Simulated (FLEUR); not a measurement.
## Rb2MnF4: moments or none

Aim: find out whether Rb2MnF4 carries moments when they start parallel, and what they gain.

Method: PBE with U = 4 eV on Mn d; all-electron FLAPW, Dirac cores, scalar-relativistic bands, in FLEUR MaX-R8.1.

## 1. The starting structure

It takes space group I4/mmm (No. 139, tetragonal). Conventional cell: a = 4.200 Å, b = 4.200 Å, c = 13.770 Å, α = 90.00°, β = 90.00°, γ = 90.00°. Rb has 9 F at 2.77 to 2.97 Å nearest. Nearest to Mn lie 6 F at 2.10 Å. F has 1 Mn at 2.10 Å and 5 Rb at 2.77 to 2.97 Å nearest. F has 2 Mn at 2.10 Å and 4 Rb at 2.91 Å nearest. Farther neighbours and most contacts between anions are not listed.

Structure file:

```xyz
7
Lattice="-2.1000 2.1000 6.8850 2.1000 -2.1000 6.8850 2.1000 2.1000 -6.8850" Properties=species:S:1:pos:R:3 pbc="T T T"
Rb    0.0000    0.0000    4.8703
Rb    0.0000    0.0000    8.8997
Mn    0.0000    0.0000    0.0000
F     0.0000    0.0000    2.1033
F     0.0000    0.0000   11.6667
F     0.0000    2.1000    0.0000
F     2.1000    0.0000    0.0000
```

The cell comes from a database of computed structures and need not be the stable phase.

## 2. Start 1: ferro +

The parallel start comes first: it shows whether parallel moments hold. The U counters the self-interaction that shrinks the moments of a localised shell.

inpgen writes inp.xml from crystal.txt; cutoffs, mixing, functional, smearing and local orbitals are then set in the file. The k list default-1 (kpts.xml, not shown) is a Γ-centred 8×8×8 mesh; where the ranks do not divide the number of points, some are split in two of half the weight.

File inp.xml:

```
<?xml version="1.0" encoding="UTF-8" standalone="no"?>
<fleurInput fleurInputVersion="0.39">
   <comment>
      Rb2MnF4
   </comment>
   <calculationSetup>
      <cutoffs Kmax="4.29" Gmax="12.9" GmaxXC="12.9" numbands="0"/>
      <scfLoop itmax="120" minDistance="0.0001" maxIterBroyd="15" imix="Anderson" alpha="0.05" precondParam="0.0" spinf="2.0" sdNocoIR="T"/>
      <coreElectrons ctail="T" frcor="F" kcrel="0" coretail_lmax="0"/>
      <xcFunctional name="pbe" relativisticCorrections="F"/>
      <magnetism jspins="2"/>
      <soc l_soc="F" theta="0.0" phi="0.0" spav="F"/>
      <expertModes spex="0" secvar="F"/>
      <geometryOptimization l_f="F" forcealpha="1.0" forcemix="BFGS" epsdisp="0.00001" epsforce="0.00001"/>
      <ldaU l_linMix="F" mixParam="0.05" spinf="1.0"/>
   </calculationSetup>
   <cell>
      <bzIntegration valenceElectrons="61.0" mode="hist" fermiSmearingEnergy="0.00183747">
         <kPointListSelection listName="default-1"/>
         <xi:include xmlns:xi="http://www.w3.org/2001/XInclude" href="kpts.xml"> </xi:include>
      </bzIntegration>
      <xi:include xmlns:xi="http://www.w3.org/2001/XInclude" href="sym.xml"> </xi:include>
      <bulkLattice scale="1.0">
         <bravaisMatrix>
            <row-1>   -3.9684248616600000     3.9684248616600000    13.0107643678709994</row-1>
            <row-2>    3.9684248616600000    -3.9684248616600000    13.0107643678709994</row-2>
            <row-3>    3.9684248616600000     3.9684248616600000   -13.0107643678709994</row-3>
         </bravaisMatrix>
      </bulkLattice>
   </cell>
   <atomSpecies>
      <species name="Rubidium (Rb)" element="Rb" atomicNumber="37">
         <mtSphere radius="2.8" gridPoints="925" logIncrement="0.014"/>
         <atomicCutoffs lmax="10" lnonsphr="8"/>
         <electronConfig flipSpins="F">
            <coreConfig>(1s1/2) (2s1/2) (2p1/2) (2p3/2) (3s1/2) (3p1/2) (3p3/2) (3d3/2) (3d5/2)</coreConfig>
            <valenceConfig>(4s1/2) (4p1/2) (4p3/2) (5s1/2)</valenceConfig>
            <stateOccupation state="(5s1/2)" spinUp="0.500000" spinDown="0.500000"/>
         </electronConfig>
         <energyParameters s="5" p="5" d="4" f="4"/>
         <lo type="SCLO" l="0" n="4" eDeriv="0"/>
         <lo type="SCLO" l="1" n="4" eDeriv="0"/>
      </species>
      <species name="Manganese 4.501" element="Mn" atomicNumber="25">
         <mtSphere radius="2.47" gridPoints="817" logIncrement="0.015"/>
         <atomicCutoffs lmax="10" lnonsphr="8"/>
         <electronConfig flipSpins="F">
            <coreConfig>(1s1/2) (2s1/2) (2p1/2) (2p3/2)</coreConfig>
            <valenceConfig>(3s1/2) (3p1/2) (3p3/2) (4s1/2) (3d3/2) (3d5/2)</valenceConfig>
            <stateOccupation state="(3d3/2)" spinUp="1.7505" spinDown="0.2495"/>
            <stateOccupation state="(3d5/2)" spinUp="3.0" spinDown="0.0"/>
         </electronConfig>
         <energyParameters s="4" p="4" d="3" f="4"/>
         <ldaU l="2" U="4.0" J="0.0" l_amf="F"/>
         <lo type="SCLO" l="0" n="3" eDeriv="0"/>
         <lo type="SCLO" l="1" n="3" eDeriv="0"/>
      </species>
      <species name="Fluorine (F)" element="F" atomicNumber="9">
         <mtSphere radius="1.4" gridPoints="463" logIncrement="0.023"/>
         <atomicCutoffs lmax="6" lnonsphr="4"/>
         <electronConfig flipSpins="F">
            <coreConfig>(1s1/2)</coreConfig>
            <valenceConfig>(2s1/2) (2p1/2) (2p3/2)</valenceConfig>
            <stateOccupation state="(2p1/2)" spinUp="0.833333" spinDown="0.833333"/>
            <stateOccupation state="(2p3/2)" spinUp="1.666667" spinDown="1.666667"/>
         </electronConfig>
         <energyParameters s="2" p="2" d="3" f="4"/>
      </species>
   </atomSpecies>
   <atomGroups>
      <atomGroup species="Rubidium (Rb)">
         <relPos label="                   1">.3536892100 .3536892100 .0000000000</relPos>
         <relPos label="                   2">-.3536892100 -.3536892100 .0000000000</relPos>
         <force calculate="T" relaxXYZ="TTT"/>
      </atomGroup>
      <atomGroup species="Manganese 4.501">
         <relPos label="                   3">.0000000000 .0000000000 .0000000000</relPos>
         <force calculate="T" relaxXYZ="TTT"/>
      </atomGroup>
      <atomGroup species="Fluorine (F)">
         <relPos label="                   4">.1527466900 .1527466900 .0000000000</relPos>
         <relPos label="                   5">-.1527466900 -.1527466900 .0000000000</relPos>
         <force calculate="T" relaxXYZ="TTT"/>
      </atomGroup>
      <atomGroup species="Fluorine (F)">
         <relPos label="                   6">1.000/2.000 .0000000000 1.000/2.000</relPos>
         <relPos label="                   7">.0000000000 1.000/2.000 1.000/2.000</relPos>
         <force calculate="T" relaxXYZ="TTT"/>
      </atomGroup>
   </atomGroups>
   <output dos="F" band="F" slice="F">
      <bandDOS minEnergy="-.5*Htr" maxEnergy="0.5*Htr" sigma="0.015" storeEVData="T"/>
      <plotting iplot="0" polar="F">
         <plot TwoD="T" vec1="  1.0  0.0  0.0" vec2="  0.0  1.0  0.0" vec3="  0.0  0.0  1.0" zero="  0.0  0.0  0.0" file="plot"/>
      </plotting>
      <moessbauerParams electricFieldGradient="F" isomerShift="F" coreHyperfine="F" valenceHyperfine="F"/>
   </output>
</fleurInput>
```

File crystal.txt:

```
Rb2MnF4
&input film=F cartesian=F /
-2.10000000000  2.10000000000  6.88500000000
2.10000000000  -2.10000000000  6.88500000000
2.10000000000  2.10000000000  -6.88500000000
1.8897261246
1.0 1.0 1.0

7
37 0.35368921000  0.35368921000  0.00000000000
37 0.64631079000  0.64631079000  0.00000000000
25 0.00000000000  0.00000000000  0.00000000000 : 4.501
9 0.15274669000  0.15274669000  0.00000000000
9 0.84725331000  0.84725331000  0.00000000000
9 0.50000000000  0.00000000000  0.50000000000
9 0.00000000000  0.50000000000  0.50000000000

&kpt div1=8 div2=8 div3=8 gamma=T /
```

Started as:

```sh
$ OMP_NUM_THREADS=1 inpgen -f crystal.txt > inpgen.log  # inp.xml is then edited as shown
$ OMP_NUM_THREADS=1 mpirun -n 4 fleur_MPI > fleur.log
```

What it wrote:

```text
Welcome to FLEUR        (www.flapw.de)
      MaX-Release 8.1          (www.max-centre.eu)

 ========== k-point set info ==========
 Selected k-point list: default-1
 k-point list type: mesh
 0 x 0 x 0
 Number of k points: 60

 ------------Calculation Setup---------------------------
 Number of MPI-tasks      :            4
 Number of PE/node        :            4
 Number of OMP-threads    :            1
 k-points in parallel     :            4
 pe's per k-point         :            1
 No of k-point loops      :           15
 Eigenvalue solver        :       lapack
 Number of basis functions:         1164
 Approximate size of matrices (H+S) per k-point:         0.020 GB
 --------------------------------------------------------
 no density matrix found ... skipping LDA+U
 Reset of history
 Iteration:     1   Distance:      12.55007591 me/bohr^3
 Iteration:     2   Distance:      11.09374479 me/bohr^3
 Iteration:     3   Distance:       9.66566680 me/bohr^3
 Iteration:     4   Distance:       5.17173314 me/bohr^3
 Iteration:     5   Distance:       4.68995806 me/bohr^3
 Iteration:     6   Distance:       1.28479449 me/bohr^3
 Iteration:     7   Distance:       0.44910656 me/bohr^3
 Iteration:     8   Distance:       0.64294916 me/bohr^3
 Iteration:     9   Distance:       0.13910554 me/bohr^3
 Iteration:    10   Distance:       0.14165622 me/bohr^3
 Iteration:    11   Distance:       0.04535380 me/bohr^3
 Iteration:    12   Distance:       0.04023038 me/bohr^3
 Iteration:    13   Distance:       0.00815743 me/bohr^3
 Iteration:    14   Distance:       0.00352400 me/bohr^3
 Iteration:    15   Distance:       0.00358730 me/bohr^3
 Iteration:    16   Distance:       0.00106109 me/bohr^3
 Iteration:    17   Distance:       0.00093270 me/bohr^3
 Iteration:    18   Distance:       0.00044223 me/bohr^3
 Iteration:    19   Distance:       0.00010305 me/bohr^3
 Iteration:    20   Distance:       0.00004722 me/bohr^3

 ********************************************************************
 Run finished successfully
 Stop message:
   all done
 ********************************************************************

--- out.xml (last complete iteration) ---
<iteration numberForCurrentRun="   20" overallNumber="   20">
         [... left out ...]
         <bandgap value="2.9560361344" units="eV"/>
         <sumValenceSingleParticleEnergies value="-21.6349982361" units="Htr"/>
         <FermiEnergy value="0.2174637136" units="Htr"/>
         <valenceDensity>
            <mtCharges spin="1">
               <mtCharge atomType="1" total="3.8370878" s="0.9920247" p="2.8086653" d="0.0283941" f="0.0058239"/>
               <mtCharge atomType="2" total="9.2424402" s="1.1276749" p="3.1584120" d="4.8880563" f="0.0448146"/>
               <mtCharge atomType="3" total="2.8342125" s="0.8085468" p="2.0245514" d="0.0009564" f="0.0001297"/>
               <mtCharge atomType="4" total="2.8546265" s="0.8094778" p="2.0430195" d="0.0018210" f="0.0002552"/>
            </mtCharges>
            <mtCharges spin="2">
               <mtCharge atomType="1" total="3.8359280" s="0.9920163" p="2.8082009" d="0.0279362" f="0.0056891"/>
               <mtCharge atomType="2" total="4.5275750" s="1.1001699" p="3.1343435" d="0.2250763" f="0.0440364"/>
               <mtCharge atomType="3" total="2.8091301" s="0.8062924" p="2.0024929" d="0.0003044" f="0.0000300"/>
               <mtCharge atomType="4" total="2.8100193" s="0.8042490" p="2.0054245" d="0.0002721" f="0.0000586"/>
            </mtCharges>
            <spinDependentCharge spin="1" total="33.0000000" interstitial="4.7057063" mtSpheres="28.2942937"/>
            <spinDependentCharge spin="2" total="28.0000000" interstitial="4.5622702" mtSpheres="23.4377298"/>
            <totalCharge value="61.0000000000"/>
         </valenceDensity>
         [... left out ...]
         <allElectronCharges>
            <spinDependentCharge spin="1" total="70.0000000" interstitial="4.7057365" mtSpheres="65.2942635"/>
            <spinDependentCharge spin="2" total="65.0000000" interstitial="4.5623004" mtSpheres="60.4376996"/>
            <totalCharge value="134.9999999772"/>
         </allElectronCharges>
         <magneticMomentsInMTSpheres units="muBohr">
            <globalMagMoment atomType="1" vec="0.00000   0.00000   0.00116"/>
            <localMagMoment atomType="1" vec="0.00000   0.00000   0.00116"/>
            <globalMagMoment atomType="2" vec="0.00000   0.00000   4.71487"/>
            <localMagMoment atomType="2" vec="0.00000   0.00000   4.71487"/>
            <globalMagMoment atomType="3" vec="0.00000   0.00000   0.02508"/>
            <localMagMoment atomType="3" vec="0.00000   0.00000   0.02508"/>
            <globalMagMoment atomType="4" vec="0.00000   0.00000   0.04461"/>
            <localMagMoment atomType="4" vec="0.00000   0.00000   0.04461"/>
         </magneticMomentsInMTSpheres>
         <moessbauerParams unitsHFF="kG" unitsIS="e/bohr^3" unitsEFG="Htr/bohr^2">
         </moessbauerParams>
         <totalEnergy value="    -7521.4200108152" units="Htr">
            <sumOfEigenvalues value="    -4356.5228165426">
               <coreElectrons value="-4334.8878183066"/>
               <valenceElectrons value="-21.6349982361"/>
            </sumOfEigenvalues>
            <densityCoulombPotentialIntegral value="-11676.7055223647"/>
            <densityEffectivePotentialIntegral value="-12061.2361433005"/>
            <chargeDenXCDenIntegral value="-295.9691516053"/>
            <FockExchangeEnergyValence value="0.0000000000"/>
            <FockExchangeEnergyCore value="0.0000000000"/>
            <atomTypeDependentContributions atomType="1">
               <electronNucleiInteractionDifferentMTs value="7187.7602822353"/>
               <MadelungTerm value="-27.4217813278"/>
            </atomTypeDependentContributions>
            <atomTypeDependentContributions atomType="2">
               <electronNucleiInteractionDifferentMTs value="1380.9385833283"/>
               <MadelungTerm value="-9.1338364380"/>
            </atomTypeDependentContributions>
            <atomTypeDependentContributions atomType="3">
               <electronNucleiInteractionDifferentMTs value="232.8590958750"/>
               <MadelungTerm value="-10.7056304580"/>
            </atomTypeDependentContributions>
            <atomTypeDependentContributions atomType="4">
               <electronNucleiInteractionDifferentMTs value="233.0951822547"/>
               <MadelungTerm value="-10.2495535731"/>
            </atomTypeDependentContributions>
            <dftUCorrection value="-0.3525207048"/>
            <tkbTimesEntropy value="0.0000000000"/>
            <freeEnergy value="-7521.4200108152"/>
            <extrapolationTo0K value="-7521.4200108152"/>
         </totalEnergy>
         <ldaUDensityMatrix>
            <densityMatrixFor spin="1" atomType="2" uIndex="1" l="2" U="4.00000000" J="0.00000000">
               (+0.98183,+0.00000) (+0.00000,+0.00000) (+0.00000,+0.00000) (+0.00000,+0.00000) (+0.02340,+0.00000)
               (+0.00000,+0.00000) (+0.95915,+0.00000) (+0.00000,+0.00000) (+0.00000,+0.00000) (+0.00000,+0.00000)
               (+0.00000,+0.00000) (+0.00000,+0.00000) (+1.00610,+0.00000) (+0.00000,+0.00000) (+0.00000,+0.00000)
               (+0.00000,+0.00000) (+0.00000,+0.00000) (+0.00000,+0.00000) (+0.95915,+0.00000) (+0.00000,+0.00000)
               (+0.02340,+0.00000) (+0.00000,+0.00000) (+0.00000,+0.00000) (+0.00000,+0.00000) (+0.98183,+0.00000)
            </densityMatrixFor>
            <densityMatrixFor spin="2" atomType="2" uIndex="1" l="2" U="4.00000000" J="0.00000000">
               (+0.04899,+0.00000) (+0.00000,+0.00000) (+0.00000,+0.00000) (+0.00000,+0.00000) (+0.03038,+0.00000)
               (+0.00000,+0.00000) (+0.01995,+0.00000) (+0.00000,+0.00000) (+0.00000,+0.00000) (+0.00000,+0.00000)
               (+0.00000,+0.00000) (+0.00000,+0.00000) (+0.08719,+0.00000) (+0.00000,+0.00000) (+0.00000,+0.00000)
               (+0.00000,+0.00000) (+0.00000,+0.00000) (+0.00000,+0.00000) (+0.01995,+0.00000) (+0.00000,+0.00000)
               (+0.03038,+0.00000) (+0.00000,+0.00000) (+0.00000,+0.00000) (+0.00000,+0.00000) (+0.04899,+0.00000)
            </densityMatrixFor>
         </ldaUDensityMatrix>
         <ldaUDensityMatrixConvergence>
            <distance spin="1" distance="0.000000"/>
            <distance spin="2" distance="0.000000"/>
         </ldaUDensityMatrixConvergence>
         <densityConvergence units="me/bohr^3">
            <chargeDensity spin="1" distance="0.0000294762"/>
            <chargeDensity spin="2" distance="0.0000338567"/>
            <overallChargeDensity distance="0.0000472172"/>
            <spinDensity distance="0.0000424357"/>
         </densityConvergence>
      </iteration>
```

Wall time 2.9 min (4 MPI ranks of AMD EPYC 9R45 (Zen 5), shared host); peak memory 0.64 GiB.

Spin moment in the muffin-tin sphere by atom:

```tsv
atom	spin moment in the muffin-tin sphere (μB)
Rb1	0.00
Rb2	0.00
Mn3	4.71
F4	0.03
F5	0.03
F6	0.04
F7	0.04
```

Numbers from this step:

- free energy: -204668.2650 eV
- program's band gap on this mesh (in a metal only a level spacing): 2.956 eV
- magnetization: 5 μB
- final state: ferromagnetic

After 20 cycles the largest moment stands at 4.71 μB.

(Continued in part 2 of 2.)

[Logs and program files are shortened in this print: banners, set-up blocks, solver, clock and traceback lines can be left out without a mark of their own.]

[Logs are printed without paths, hosts, clocks, repeated set-up lines and the standing remarks that a program may print on its own settings, such as how far it seeks lower states.]

[Hosts, paths, dates, database ids (printed as entryN), source tags and the programs' standing remarks are cut or masked in the printed files.]

[Where a cell is said to come from a database of computed structures, the database is the Materials Project.]
